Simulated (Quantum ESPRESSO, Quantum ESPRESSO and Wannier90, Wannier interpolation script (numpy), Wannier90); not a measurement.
# FePt: Hall response under strain

How sensitive is the Hall response of FePt to the lattice?

Program: Quantum ESPRESSO and Wannier90. Level of theory: PBE, plane waves, spinors with spin–orbit coupling; Wannier interpolation. Results are calculated unless marked as measured.

## Step 1: The starting structure

Symmetry: P4/mmm, No. 123, tetragonal system. Conventional cell: a = 2.724 Å, b = 2.724 Å, c = 3.720 Å, α = 90.00°, β = 90.00°, γ = 90.00°. Nearest to Fe lie 8 Pt at 2.68 Å and 4 Fe at 2.72 Å. Nearest to Pt lie 8 Fe at 2.68 Å and 4 Pt at 2.72 Å. Farther neighbours are not listed.

The cell is taken from the Crystallography Open Database. 

## Step 2: Self-consistent run, Quantum ESPRESSO

Anomalous and spin Hall currents need spin–orbit coupling here, so the states are spinors from the start. The run fixes the density and the energy scale for the windows of the Wannier step. With the coupling on, the direction of the moments lowers the symmetry and decides which components may be finite.

Starting order: parallel moments, majority spin along (0.00, 0.00, 1.00).

The input, scf.in:

```
&control
  calculation = 'scf', prefix = 'w', outdir = './tmp', pseudo_dir = './pseudo'
/
&system
  ibrav = 0, nat = 2, ntyp = 2
  ecutwfc = 77
  occupations = 'smearing', smearing = 'fd', degauss = 0.003675
  nbnd = 55
  noncolin = .true., lspinorb = .true.
  starting_magnetization(1) = 0.262, angle1(1) = 0.0000, angle2(1) = 0.0000
/
&electrons
  conv_thr = 1e-09, mixing_beta = 0.4, mixing_mode = 'plain', electron_maxstep = 100
/
CELL_PARAMETERS angstrom
 2.72350000 0.00000000 0.00000000
 0.00000000 2.72350000 0.00000000
 0.00000000 0.00000000 3.72000000
ATOMIC_SPECIES
 Fe 1.0 Fe.upf
 Pt 1.0 Pt.upf
ATOMIC_POSITIONS crystal
 Fe 0.00000000 0.00000000 0.00000000
 Pt 0.50000000 0.50000000 0.50000000
K_POINTS automatic
 8 8 6 0 0 0
```

Command:

```console
OMP_NUM_THREADS=1 mpirun -n 4 pw.x -nk 4 -in scf.in > scf.out
```

The log of the run:

```text
[excerpt: banner, timings and solver notes left out]
Program PWSCF v.7.5 starts
     bravais-lattice index     =            0
     lattice parameter (alat)  =       5.1467  a.u.
     unit-cell volume          =     186.2063 (a.u.)^3
     number of atoms/cell      =            2
     number of atomic types    =            2
     number of electrons       =        34.00
     number of Kohn-Sham states=           55
[...]
Called by *egterg:
     Called by h_psi:
                                        0.00s GPU  (     675 calls)
     General routines
     Parallel routines
=------------------------------------------------------------------------------=
   JOB DONE.
=------------------------------------------------------------------------------=
=------------------------------------------------------------------------------=
   JOB DONE.
=------------------------------------------------------------------------------=
[key lines of the parts left out:]
total magnetization       =     0.00    -0.00     3.36 Bohr mag/cell
!    total energy              =    -512.30973995 Ry
the Fermi energy is    20.6895 ev
convergence has been achieved in  12 iterations
```

It took 1.7 min on 4 MPI ranks of Intel Xeon at 2.70GHz, shared host; 6.8 min of CPU time.

Read from the output:

| Item | Value |
| --- | --- |
| Fermi energy | 20.69 eV |
| magnetization | 0, 0, 3.36 μB |
| absolute magnetization | 3.54 μB |

The run ends ferromagnetic, in the typed pattern.

## Step 3: States on the Wannier mesh

This interface needs every point of a uniform mesh, without symmetry, and many empty states for the outer window.

The input, nscf.in:

```
&control
  calculation = 'nscf', prefix = 'w', outdir = './tmp', pseudo_dir = './pseudo', verbosity = 'low'
/
&system
  ibrav = 0, nat = 2, ntyp = 2
  ecutwfc = 77
  occupations = 'smearing', smearing = 'fd', degauss = 0.003675
  nbnd = 90
  noncolin = .true., lspinorb = .true.
  starting_magnetization(1) = 0.262, angle1(1) = 0.0000, angle2(1) = 0.0000
  nosym = .true., noinv = .true.
/
&electrons
  conv_thr = 1e-09, mixing_beta = 0.4, mixing_mode = 'plain', electron_maxstep = 100, diago_full_acc = .true.
/
CELL_PARAMETERS angstrom
 2.72350000 0.00000000 0.00000000
 0.00000000 2.72350000 0.00000000
 0.00000000 0.00000000 3.72000000
ATOMIC_SPECIES
 Fe 1.0 Fe.upf
 Pt 1.0 Pt.upf
ATOMIC_POSITIONS crystal
 Fe 0.00000000 0.00000000 0.00000000
 Pt 0.50000000 0.50000000 0.50000000
K_POINTS crystal
100
 0.0000000000 0.0000000000 0.0000000000 0.01000000
 0.0000000000 0.0000000000 0.2500000000 0.01000000
 0.0000000000 0.0000000000 0.5000000000 0.01000000
 ... (the rest of the uniform mesh)
```

Command:

```console
OMP_NUM_THREADS=1 mpirun -n 4 pw.x -nk 4 -in nscf.in > nscf.out
```

The log of the run:

```text
[excerpt: banner, timings and solver notes left out]
[banner, memory and clock lines left out]
     bravais-lattice index     =            0
     lattice parameter (alat)  =       5.1467  a.u.
     unit-cell volume          =     186.2063 (a.u.)^3
     number of atoms/cell      =            2
     number of atomic types    =            2
     number of electrons       =        34.00
     number of Kohn-Sham states=           90
     kinetic-energy cutoff     =      77.0000  Ry
     charge density cutoff     =     308.0000  Ry
[...]
new r_m :   0.4055 (alat units)  2.0870 (a.u.) for type    2
     The potential is recalculated from file :
     ./tmp/w.save/charge-density
     Starting wfcs are   40 randomized atomic wfcs +   50 random wfcs
     Band Structure Calculation
     End of band structure calculation
     Number of k-points >= 100: set verbosity='high' to print the bands.
     the Fermi energy is    20.7068 ev
     (compare with:    20.6895 eV, computed in scf)
     XML data file, pseudopotentials, collected wavefunctions
                                        0.00s GPU  (     868 calls)
                                        0.00s GPU  (     868 calls)
```

It took 2.7 min on 4 MPI ranks; 11 min of CPU time.

## Step 4: Overlaps, projections and spin matrices

Overlaps between neighbouring points give spreads and the position operator; the spin matrices serve the spin current.

The input, pw2wan.in:

```
&inputpp
  outdir = './tmp', prefix = 'w', seedname = 'w'
  write_mmn = .true., write_amn = .true., write_spn = .true., spn_formatted = .true.
/
```

Command:

```console
OMP_NUM_THREADS=1 mpirun -n 4 pw2wannier90.x -in pw2wan.in > pw2wannier90.out
```

The log of the run:

```text
[excerpt: banner, timings and solver notes left out]
[banner, memory and clock lines left out]
     Reading nscf_save data
     ./tmp/w.save/
     IMPORTANT: XC functional enforced from input :
     Exchange-correlation= PBE
                           (   1   4   3   4   0   0   0)
     Any further DFT definition will be discarded
     Please, verify this is what you really want
     Reading collected, re-writing distributed wavefunctions
      Spin CASE ( non-collinear )
  Wannier mode is: standalone
  -----------------
  *** Reading nnkp
  -----------------
[...]
0.000000    0.000000    0.000000  1  1  1    1.000000
[... cut ...]
  *** Compute  A projections
  Number of local k points =      100
  AMN calculated
  ---------------
  *** Compute  M
  ---------------
  Number of local k points =      100
  MMN calculated
  ------------------
  *** Compute  Spin
  ------------------
  Number of local k points =      100
  SPIN calculated
  *** Orbital terms are not computed
  *** SHC terms are not computed
  ----------------
  *** Write bands
  ----------------
  *** Plot info is not printed
  *** Parity info is not printed
  ------------
  *** Stop pp
  ------------
     Internal routines:
     Internal routines:
```

The job ended after 28 s (4 MPI ranks; 1.8 min of CPU time).

## Step 5: Wannier90

The subspace is chosen for smoothness across the zone with the frozen states kept; with no localisation steps the functions are the projections of the trial orbitals on that subspace.

The input, w.win:

```
num_wann = 36
num_bands = 74
exclude_bands = 1-16
dis_win_max = 65.37
dis_froz_max = 23.69
dis_num_iter = 100
dis_conv_tol = 1e-7
dis_mix_ratio = 0.8
num_iter = 0
conv_tol = 1e-6
conv_window = 4
num_print_cycles = 50
guiding_centres = true
spinors = true
spn_formatted = true
write_u_matrices = true
begin projections
f=0.000000,0.000000,0.000000:s;p;d
f=0.500000,0.500000,0.500000:s;p;d
end projections
begin unit_cell_cart
ang
 2.72350000 0.00000000 0.00000000
 0.00000000 2.72350000 0.00000000
 0.00000000 0.00000000 3.72000000
end unit_cell_cart
begin atoms_frac
Fe 0.00000000 0.00000000 0.00000000
Pt 0.50000000 0.50000000 0.50000000
end atoms_frac
mp_grid = 5 5 4
begin kpoints
 0.0000000000 0.0000000000 0.0000000000
 0.0000000000 0.0000000000 0.2500000000
 0.0000000000 0.0000000000 0.5000000000
 ... (the rest of the uniform mesh)
end kpoints
```

Command:

```console
OMP_NUM_THREADS=1 mpirun -n 4 wannier90.x w > wannier90.out
```

The log of the run:

```text
[excerpt: banners, tables of k-points and intermediate centres left out]
                                    SYSTEM
                                    ------
                              Lattice Vectors (Ang)
                    a_1     2.723500   0.000000   0.000000
                    a_2     0.000000   2.723500   0.000000
                    a_3     0.000000   0.000000   3.720000
                   Unit Cell Volume:      27.59292  (Ang^3)
                        Reciprocal-Space Vectors (Ang^-1)
                    b_1     2.307026   0.000000   0.000000
[...]
 All done: wannier90 exiting
```

This step gave:

| Item | Value |
| --- | --- |
| gauge-invariant spread | 24.16 Å² |
| diagonal spread | 4.97e-4 Å² |
| off-diagonal spread | 18.69 Å² |
| total spread | 42.85 Å² |

Interpolated by postw90 (geninterp) along a path through the zone, the model misses the run's bands near the Fermi energy by 18 meV r.m.s. (131 meV at most).

## Step 6: Sums over the zone

Now the model is summed over the zone. Several meshes show the convergence; the finer ones use the symmetry of the state to skip equivalent points.

A script takes Wannier90's subspace and gauge as they are, with no iterations of its own, and reads the exact spin matrices. Pairs of states closer than 0.02 eV are damped in the spin and orbital sums (the key broadening serves the optics alone). Meshes are rounded to multiples of the Wannier mesh, and the results are averaged over the point group, which imposes its zeros and equalities. The key l_leaves_out drops the listed p shells from the orbital operator. Vectors are given as (σ_yz, σ_zx, σ_xy). The axis is that of the majority spin, which the programs print as a positive magnetization (up less down electrons); the magnetic moment of electrons points against their spin, so papers that count along it give the other sign.

The input, berry.in:

```
seed = w
model = wannier90
reduce_mesh = true
fermi_energy = 20.68950
temperature = 300
threads = 4
electrons = 18
moments = -0.000 -0.000 3.030  0.000 0.000 0.396
meshes = 30 30 24  60 60 48  90 90 72
outer_window = 10.87 65.37
frozen_window = 10.87 23.69
l_leaves_out = 2 5  # p shells of the metals
broadening = 0.2
plane = -0.5 -0.5 -0.0  1 0 0  0 1 0
plane_points = 61
node_window = 0.2
node_mesh = 14
```

Command:

```console
python berry.py berry.in
```

The log of the run:

```text
Wannier interpolation of Berry-phase quantities

 bands 74, functions 36, k-points 100 (5 5 4), neighbours 6
 states in the outer window: 66 to 72; frozen: 20 to 24
 subspace: Omega_I = 24.1570 A^2 [...]; least singular value of the projections 1.56e-01; [...]; share on the trial orbitals 0.9885
 total spread 42.8497 A^2
   n      centre (A)                     spread (A^2)
   1    0.0000    0.0000    0.0000     1.5739
   2    0.0000    0.0000    0.0000     1.6370
   3    0.0000    0.0000    0.0000     1.6276
   4    0.0000    0.0000    0.0000     1.7115
   5    0.0000    0.0000    0.0000     1.5980
   6    0.0000    0.0000    0.0000     1.6614
[...]
sums are averaged over 16 operations of the point group (8 with time reversal)
 Fermi level of the model for 18 electrons at 300 K: 20.7547 eV (+65 meV from the typed one)
 model ready after 18 s

 anomalous Hall conductivity at the Fermi level (S/cm)
   mesh            T = 0: yz          zx          xy    |  T: yz          zx          xy       seconds   points summed
   30   30   24          0.0         0.0      -878.5  |         0.0         0.0      -836.1      26.7     21600
   60   60   48          0.0         0.0      -835.6  |         0.0         0.0      -802.9      23.2     19600
   90   90   72          0.0         0.0      -886.2  |         0.0         0.0      -841.5      66.3     55000
 mesh 30 30 24: spin Hall z:xy x:yz y:zx     356.4     902.3     300.9; orbital    1852.5    1219.3    1266.2; Nernst   0.000   0.000  -0.990
 mesh 60 60 48: spin Hall z:xy x:yz y:zx     341.8     947.9     300.1; orbital    1841.3    1232.4    1269.5; Nernst   0.000   0.000  -0.712
 mesh 90 90 72: spin Hall z:xy x:yz y:zx     343.3     930.8     289.4; orbital    1842.5    1238.7    1272.2; Nernst   0.000   0.000  -0.710
 largest part removed by the averaging on the shifted mesh 30 30 24 (noise of model and mesh): ahc 6, shc 47, ohc 19

 at the Fermi level, T = 300 K: states below 18.000, density of states 1.340 /eV a cell
 anomalous Nernst conductivity yz zx xy (A/(m K)):     0.000     0.000    -0.710
 plasma energies xx yy zz (eV):    6.468    6.468    5.540
 spin moment of the model (muB):    0.000    0.000    3.330
 orbital moment about the atoms (muB):   0.0000   0.0000   0.1445
 spin Hall conductivity ((hbar/e) S/cm); rows current, columns field
   x         0.0        0.0        0.0
             0.0        0.0      930.8
             0.0     -289.4        0.0
   y         0.0        0.0     -930.8
             0.0        0.0        0.0
           289.4        0.0        0.0
   z         0.0      343.3        0.0
          -343.3        0.0        0.0
             0.0        0.0        0.0
 orbital (atom-centred) Hall conductivity ((hbar/e) S/cm); rows current, columns field
   x         0.0        0.0        0.0
             0.0        0.0     1238.7
             0.0    -1272.2        0.0
   y         0.0        0.0    -1238.7
             0.0        0.0        0.0
          1272.2        0.0        0.0
   z         0.0     1842.5        0.0
         -1842.5        0.0        0.0
             0.0        0.0        0.0
[...]
curvature map on 61 x 61 points: largest |Omega| x y z (A^2)        0.0        0.0       20.4

 touching points of neighbouring bands within 0.2 eV: 9 found (4 s; the search isn't exhaustive)
    k (fractional)              lower band  E-EF (eV)  Chern number
  -0.2568  -0.2568  -0.1262       18       0.167 line or unresolved
   0.2568   0.2568   0.1262       18       0.167 line or unresolved
   0.2568   0.2568  -0.1262       18       0.167 line or unresolved
   0.2568  -0.2568   0.1262       18       0.167 line or unresolved
  -0.2568   0.2568   0.1262       18       0.167 line or unresolved
  -0.2568   0.2568  -0.1262       18       0.167 line or unresolved
   0.2568  -0.2568  -0.1262       18       0.167 line or unresolved
  -0.2568  -0.2568   0.1262       18       0.167 line or unresolved
   0.0000   0.0000  -0.2042       19       0.077       +1

 done after 145 s
```

Elapsed: 2.4 min, on 4 threads; peak memory 0.45 GiB; 8.7 min of CPU time.

Counting electrons on the dense mesh moves the Fermi energy by +65 meV from the typed one; the mesh and smearing of the self-consistent run and the miss of the model all enter. All sums of the script use the moved value.

The model follows the run's bands within 1.5 eV of the Fermi energy to 18 meV r.m.s. and 131 meV at worst, inside the 50 and 400 meV that were set as limits.

On the meshes from coarse to fine the Hall conductivity along the spin axis at 300 K reads -836, -803 and -842 S/cm. The last step changes it by about 5 %.

On the meshes from coarse to fine the spin Hall component z:xy at 300 K reads 356, 342 and 343 (hbar/e) S/cm. The last step changes it by under 1 %, so at the Fermi energy the sum has settled for this model.

T = 300 K, mesh [90, 90, 72]. Table of anomalous Hall conductivity, xy by shift of the Fermi energy, zero at the neutral filling:

```tsv
shift of the Fermi energy (eV)	anomalous Hall conductivity, xy (S/cm)
-1.50	-1316
-1.40	-1399
-1.35	-1511
-1.25	-1594
-1.20	-1440
-1.10	-1379
-1.00	-1582
-0.95	-1481
-0.85	-1791
-0.75	-2091
-0.70	-2065
-0.60	-2150
-0.55	-1962
-0.45	-1405
-0.35	-1164
-0.30	-1133
-0.20	-1018
-0.10	-908
-0.05	-883
0.00	-842
0.05	-789
0.10	-747
0.20	-664
0.30	-550
0.35	-480
0.45	-70.9
0.55	280
0.60	108
0.70	-113
0.75	-58.2
0.85	-194
0.95	-66.4
1.00	250
1.10	850
1.20	1075
1.25	1087
1.35	1105
1.40	1033
1.50	818
```

T = 300 K, mesh [90, 90, 72]. Spin Hall conductivity, z:xy against shift of the Fermi energy, zero at the neutral filling:

```tsv
shift of the Fermi energy (eV)	spin Hall conductivity, z:xy ((hbar/e) S/cm)
-1.50	491
-1.35	971
-1.20	733
-1.05	535
-0.95	458
-0.80	473
-0.65	861
-0.50	888
-0.35	568
-0.20	428
-0.05	355
0.00	343
0.05	334
0.20	326
0.35	336
0.50	388
0.65	398
0.80	443
0.95	577
1.05	630
1.20	643
1.35	694
1.50	690
```

## Step 7: Self-consistent run, Quantum ESPRESSO

The cell is changed (axial strain +0.040, counted from the unstrained cell), and the chain is run anew.

Starting order: parallel moments, majority spin along (0.00, 0.00, 1.00).

The cell differs from the one that the last finished run ended in (a 2.724 → 2.671 Å, b 2.724 → 2.671 Å, c 3.720 → 3.869 Å).

Edit scf.in of step 2 so:

```diff
@@ -15,5 +15,5 @@
 CELL_PARAMETERS angstrom
- 2.72350000 0.00000000 0.00000000
- 0.00000000 2.72350000 0.00000000
- 0.00000000 0.00000000 3.72000000
+ 2.67061147 0.00000000 0.00000000
+ 0.00000000 2.67061147 0.00000000
+ 0.00000000 0.00000000 3.86880000
 ATOMIC_SPECIES
```

Command:

```console
OMP_NUM_THREADS=1 mpirun -n 4 pw.x -nk 4 -in scf.in > scf.out
```

The log of the run:

```text
[excerpt: banner, timings and solver notes left out]
[banner, memory and clock lines left out]
     bravais-lattice index     =            0
     lattice parameter (alat)  =       5.0467  a.u.
     unit-cell volume          =     186.2063 (a.u.)^3
     number of atoms/cell      =            2
     number of atomic types    =            2
     number of electrons       =        34.00
[...]
xc contribution           =     -83.31225447 Ry
     ewald contribution        =    -368.94749787 Ry
     total magnetization       =     0.00     0.00     3.29 Bohr mag/cell
     absolute magnetization    =     3.48 Bohr mag/cell
     convergence has been achieved in  12 iterations
     XML data file, charge density, pseudopotentials, collected wavefunctions
                                        0.00s GPU  (     671 calls)
                                        0.00s GPU  (     671 calls)
[key lines of the parts left out:]
!    total energy              =    -512.30783564 Ry
the Fermi energy is    20.6693 ev
```

Wall time 71 s (4 MPI ranks); 4.6 min of CPU time.

Numbers from this step:

- Fermi energy: 20.67 eV
- magnetization: 0, 0, 3.29 μB
- absolute magnetization: 3.48 μB

The run ends ferromagnetic, in the typed pattern.

## Step 8: Wannier90

Wannier90 is run for this member, with no localisation steps.

Edit w.win of step 5 so:

```diff
@@ -3,4 +3,4 @@
 exclude_bands = 1-16
-dis_win_max = 65.37
-dis_froz_max = 23.69
+dis_win_max = 63.52
+dis_froz_max = 23.67
 dis_num_iter = 100
@@ -22,5 +22,5 @@
 ang
- 2.72350000 0.00000000 0.00000000
- 0.00000000 2.72350000 0.00000000
- 0.00000000 0.00000000 3.72000000
+ 2.67061147 0.00000000 0.00000000
+ 0.00000000 2.67061147 0.00000000
+ 0.00000000 0.00000000 3.86880000
 end unit_cell_cart
```

Command:

```console
OMP_NUM_THREADS=1 mpirun -n 4 wannier90.x w > wannier90.out
```

The log of the run:

```text
[excerpt: banners, tables of k-points and intermediate centres left out]
                                    SYSTEM
                                    ------
                              Lattice Vectors (Ang)
                    a_1     2.670611   0.000000   0.000000
                    a_2     0.000000   2.670611   0.000000
                    a_3     0.000000   0.000000   3.868800
                   Unit Cell Volume:      27.59292  (Ang^3)
                        Reciprocal-Space Vectors (Ang^-1)
                    b_1     2.352714   0.000000   0.000000
[...]
 All done: wannier90 exiting
```

Read from the output:

| Property | Result |
| --- | --- |
| gauge-invariant spread | 24.89 Å² |
| diagonal spread | 0.001198 Å² |
| off-diagonal spread | 19.37 Å² |
| total spread | 44.26 Å² |

Interpolated by postw90 (geninterp) along a path through the zone, the model misses the run's bands near the Fermi energy by 17 meV r.m.s. (135 meV at most).

[end of part 1 of 2]

[Logs and program files are shortened in this print: banners, set-up blocks, solver, clock and traceback lines can be left out without a mark of their own.]

[Logs are printed without paths, hosts, clocks, repeated set-up lines and the standing remarks that a program may print on its own settings, such as how far it seeks lower states.]

[Hosts, paths, dates, database ids (printed as entryN), source tags and the programs' standing remarks are cut or masked in the printed files.]

[Where a cell is said to come from a database of computed structures, the database is the Materials Project.]

[Lattice constants of own cells that a recipe calls measured were typed without a cited source.]
